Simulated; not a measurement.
**Quasiparticle gap of Diamond (Fd-3m, 2 atoms a cell)**

Aim: the quasiparticle gap of Diamond (Fd-3m, 2 atoms a cell), starting from PBE.

Main program and level: unnamed code; PBE, then G0W0 on it, plane waves, PAW.

**The experiments to reproduce.**

- Gap 5.5 eV: band gap, experimental literature value; bulk crystal (quoted in “Fermi level pinning by defects can explain the large reported carbon 1s binding energy variations in diamond”, 2019, arxiv:1902.02958).

- Gap 5.47 eV: experimental band gap used as input; bulk crystal (quoted in “Enhanced Electron Emission Performance and Air‐Surface Stability in ScO‐Terminated Diamond for Thermionic Energy Converters”, 2024, pmc:11600692).

This is a report of a sequence of runs, with most program output left out.

### Step 1. Set-up

Symmetry: Fd-3m, No. 227, cubic system. Conventional cell: a = 3.567 Å, b = 3.567 Å, c = 3.567 Å, α = 90.00°, β = 90.00°, γ = 90.00°. Nearest to C lie 4 C at 1.54 Å.

The cell and positions come from the Crystallography Open Database and are kept as given unless a step says otherwise.

### Step 2. The PBE band structure

The cheap functional maps the bands first; the places of the edges decide which points the dearer methods must see.

This step: DFT, PBE, plane waves, PAW; PAW set soft_1.

File input.yaml:

```yaml
crystal:
  lattice:
    - [0.0, 1.78337, 1.78337]
    - [1.78337, 0.0, 1.78337]
    - [1.78337, 1.78337, 0.0]
  atoms:
    - { symbol: C, position: [0.0, 0.0, 0.0] }
    - { symbol: C, position: [0.25, 0.25, 0.25] }
kpoints:
  mp_grid: { grid: [12, 12, 12] }
  band_path:
    path:
      - [[0.0, 0.0, 0.0], [0.5, 0.0, 0.5], [0.625, 0.25, 0.625]]
      - [[0.375, 0.375, 0.75], [0.0, 0.0, 0.0], [0.5, 0.5, 0.5], [0.5, 0.25, 0.75], [0.5, 0.0, 0.5]]
    npoints: 10
hamiltonian:
  xc: pbe
  pseudopotentials: { kind: paw, paw: { folder: soft_1 } }
scf:
  occupations: { method: fermi_dirac, width: 0.02 }
  n_extra_bands: 4
output:
  eigenvalues: true
  forces: true
  stress: true
  write_density: true
  write_potential: true
  elf: true
  volumetric_format: npy
```

Command:

```bash
$ dft run input.yaml --threads 3 --pin off --max-ram 92160MiB --backend cuda --events-out ev --progress --plain --runs-dir out --devices 1 --max-vram 13GiB
```

The job ended after 12 s (1 × NVIDIA H100 80GB HBM3 (shared by 6 runs) with 3 threads of AMD EPYC 7R13 (Zen 3), shared host; peak memory 0.88 GiB; 4.8 s of CPU time).

This step gave:

```yaml
pressure: 1.794 GPa
filled_bands: 4
gap: 4.141 eV
valence_top_at: Γ
conduction_bottom_at: k = (0.350, 0.000, 0.350)
least_direct_gap: 5.592 eV
```

The gap is indirect, with the least direct gap 1.45 eV higher.

The electronic bands at the labelled points (eV, zero at the top of the highest nominally filled band; v1 is the highest filled band, c1 the lowest empty one):

```csv
point,v4,v3,v2,v1,c1,c2,c3,c4
Γ,-21.49,0.00,0.00,0.00,5.59,5.59,5.59,13.25
halfway,-19.20,-4.52,-4.13,-4.13,4.45,10.23,11.58,11.58
X,-12.77,-12.77,-6.31,-6.31,4.77,4.77,16.78,16.78
halfway,-12.69,-12.51,-7.57,-6.07,5.00,6.67,16.09,16.43
U,-12.98,-11.74,-9.32,-5.37,5.68,10.73,14.35,15.59
jump to K,-12.98,-11.74,-9.32,-5.37,5.68,10.73,14.35,15.59
halfway,-18.93,-6.51,-5.57,-1.75,8.15,8.63,10.04,13.61
Γ,-21.49,0.00,0.00,0.00,5.59,5.59,5.59,13.25
halfway,-19.77,-6.59,-1.75,-1.75,7.79,7.79,8.13,14.58
L,-15.71,-13.38,-2.81,-2.81,8.47,8.47,8.82,15.66
halfway,-14.70,-12.37,-6.32,-4.69,8.30,9.44,13.02,14.84
W,-11.98,-11.98,-8.33,-8.33,10.62,10.62,12.29,12.29
halfway,-12.43,-12.43,-7.32,-7.32,6.87,6.87,15.54,15.54
X,-12.77,-12.77,-6.31,-6.31,4.77,4.77,16.78,16.78
```

ELF in the ac plane of a cell with a along [110], b along [-110] and c along [001] of the cube at fractional y = 0.000, with atoms of C within 0.2 Å of it. It is the smooth field of the valence electrons, not physical close to the nuclei.

Values, 9 rows by 14 columns, each cell a mean:
```
0.06 0.22 0.48 0.58 0.53 0.34 0.12 0.06 0.22 0.48 0.58 0.53 0.34 0.12
0.29 0.50 0.48 0.23 0.32 0.53 0.38 0.29 0.50 0.48 0.23 0.32 0.53 0.38
0.64 0.82 0.67 0.24 0.45 0.83 0.74 0.64 0.82 0.67 0.24 0.45 0.83 0.74
0.40 0.78 0.85 0.64 0.76 0.89 0.59 0.40 0.78 0.85 0.64 0.76 0.89 0.59
0.13 0.52 0.63 0.44 0.53 0.63 0.26 0.13 0.52 0.63 0.44 0.53 0.63 0.26
0.50 0.49 0.29 0.11 0.18 0.40 0.49 0.50 0.49 0.29 0.11 0.18 0.40 0.49
0.46 0.30 0.10 0.03 0.06 0.20 0.41 0.46 0.30 0.10 0.03 0.06 0.20 0.41
0.12 0.07 0.05 0.07 0.06 0.06 0.10 0.12 0.07 0.05 0.07 0.06 0.06 0.10
0.03 0.06 0.19 0.32 0.27 0.13 0.04 0.03 0.06 0.19 0.32 0.27 0.13 0.04
```
Columns run along a (5.0 Å), rows up along c (3.6 Å), edges of the conventional cell, whose origin can differ from the input's. Atoms in or near the plane, at fractional coordinates: C at (0.00, 0.50), C at (0.50, 0.50), C at (0.25, 0.75), C at (0.75, 0.75).

Valence density in the ac plane of a cell with a along [110], b along [-110] and c along [001] of the cube at fractional y = 0.000, with atoms of C within 0.2 Å of it. It is the smooth field of the valence electrons, not physical close to the nuclei.

Ten even steps from '_' (0.1 e/Å³) to '@' (1.8 e/Å³), each cell a mean:
```
__..--**==::____..--**==::__
..--**@@%%==....--**@@%%==..
++**@@@@@@%%++++**@@@@@@%%++
@@@@######%%@@@@@@######%%@@
@@%%==::::**@@@@%%==::::**@@
##==..____::**##==..____::**
::..________::::..________::
____________________________
____......________......____
```
Columns run along a (5.0 Å), rows up along c (3.6 Å), edges of the conventional cell, whose origin can differ from the input's. Atoms in or near the plane, at fractional coordinates: C at (0.00, 0.50), C at (0.50, 0.50), C at (0.25, 0.75), C at (0.75, 0.75).

### Step 3. G0W0 on the 8×8×8 mesh

G0W0 replaces the xc potential by the self-energy, built once from these orbitals. Only a window of levels is corrected, while the sums run over the empty bands that the input names. This step takes PAW set soft_1 files.

This step: G0W0 on PBE, plane waves, PAW; PAW set soft_1.

input.yaml, the sections that differ from step 2:

```yaml
kpoints:
  mp_grid: { grid: [8, 8, 8] }
scf:
  occupations: { method: fixed }
gw:
  n_empty_bands: 72
  ecut_chi: 200.0
  qp_bands: [v2, c2]
  qp_kpoints: band_edges
  screening: { model: contour_deformation }
# crystal, hamiltonian: as in step 2
# output: removed
```

Elapsed: 17 s, on 1 × NVIDIA H100 80GB HBM3 (shared by 6 runs) with 3 threads; peak memory 0.96 GiB.

Numbers from this step:

* bands summed: 76
* RPA ε∞ on this mesh (eigenvalues): 5.608, 5.608, 5.608
* plane waves in the screening matrix: 65
* q-points in the mesh: 512
* G0W0 gap on the mesh: 5.472 eV
* k of the valence top: 0, 0, 0
* k of the conduction bottom: 0, 0.375, 0.375
* starting gap on the mesh: 4.141 eV
* Z at the valence top: 0.8276
* Z at the conduction bottom: 0.8391
* least direct G0W0 gap on the computed points: 7.338 eV

The gap on the mesh goes from 4.14 eV to 5.47 eV, a correction of +1.33 eV. Between the two edge states, bare exchange in place of the xc potential would open the gap by 7.80 eV, and correlation takes back 6.47 eV.

Limits: finite bands, cutoff and mesh. v1 is the top filled band, c1 the lowest empty one. Levels before and after the correction, in eV, zero at the valence-band top of each column:

```csv
,conduction bottom,valence top
Kohn-Sham,4.14,0.00
G0W0,5.47,0.00
```

```csv
,level,occupation,energy (eV)
Kohn-Sham,Γ v2-v1,2,0.000
Kohn-Sham,Γ c1-c2,0,5.592
Kohn-Sham,(0 0.375 0.375) v2-v1,2,-5.748
Kohn-Sham,(0 0.375 0.375) c1,0,4.141
Kohn-Sham,(0 0.375 0.375) c2,0,6.733
G0W0,Γ v2-v1,2,0.000
G0W0,Γ c1-c2,0,7.338
G0W0,(0 0.375 0.375) v2-v1,2,-6.103
G0W0,(0 0.375 0.375) c1,0,5.472
G0W0,(0 0.375 0.375) c2,0,8.056
```

Mean over the mesh in bins of 0.25 1/Å. Table of static inverse dielectric function, diagonal by length of q+G:

```csv
length of q+G (Å⁻¹),"static inverse dielectric function, diagonal"
0.51,0.217
0.74,0.251
1.00,0.296
1.26,0.347
1.51,0.395
1.75,0.446
2.00,0.495
2.27,0.548
2.53,0.593
2.75,0.631
2.99,0.668
3.24,0.705
3.49,0.739
3.76,0.770
4.01,0.797
4.24,0.820
4.49,0.842
4.75,0.863
5.01,0.882
5.26,0.899
5.50,0.914
5.75,0.928
5.99,0.941
6.25,0.952
6.51,0.962
6.75,0.969
7.00,0.975
7.19,0.979
```

The parts of the quasiparticle energy at the two band edges (eV; QP = start + Σx + Σc − Vxc):

```csv
run,edge,start,Σx,Σc,Vxc,Z,QP
G0W0,valence top,13.35,-20.09,1.55,-17.77,0.83,12.58
G0W0,conduction bottom,17.49,-9.61,-4.92,-15.09,0.84,18.05
```

### Step 4. Outcome

```yaml
pbe_gap: 4.14 eV, indirect
g0w0_gap_on_the_mesh: 5.47 eV, from k = Γ to k = (0.000, 0.375, 0.375)
gw_settings: 8×8×8 mesh, 72 empty bands, screening to 200 eV, PAW set soft_1 files
known_limits: not at the basis limit
```

What this shows: G0W0 changes the gap by +1.33 eV, from 4.14 eV to 5.47 eV on the mesh: the valence edge shifts by −0.77 eV and the conduction edge by +0.56 eV on the run's own scale. Z is 0.83 and 0.84 at the edges, as usual for well-defined quasiparticles. The run is at finite bands, cutoff and mesh; with a second rung (37 bands and 120 eV gave 5.33 eV, 76 bands and 200 eV 5.47 eV), a line in one over the bands estimates the limit at 5.61 eV on this mesh. Against experiment, by G0W0@PBE: the gap of 5.47 eV lies −0.03 eV from the measured 5.5 eV (kind not stated, quoted 2019); the gap of 5.47 eV lies +0.002 eV from the measured 5.47 eV (kind not stated, quoted 2024). The step to the limit would move the fundamental gap by +0.13 eV. The calculation has static nuclei and no excitons; a measured gap holds zero-point and thermal motion, which mostly lowers it.

[Paths, hosts, dates, memory and timing lines, banners, echoed tables and standing remarks are left out of the program output.]

[Logs are printed without paths, hosts, clocks, repeated set-up lines and the standing remarks that a program may print on its own settings, such as how far it seeks lower states.]

[Runs of the session that timed out or met a known fault of the program may be left out.]

[Cells called generated may have been cut or substituted from an entry of the Crystallography Open Database or the Materials Project.]

[Hosts, paths, dates, database ids (printed as entryN), source tags and the programs' standing remarks are cut or masked in the printed files.]
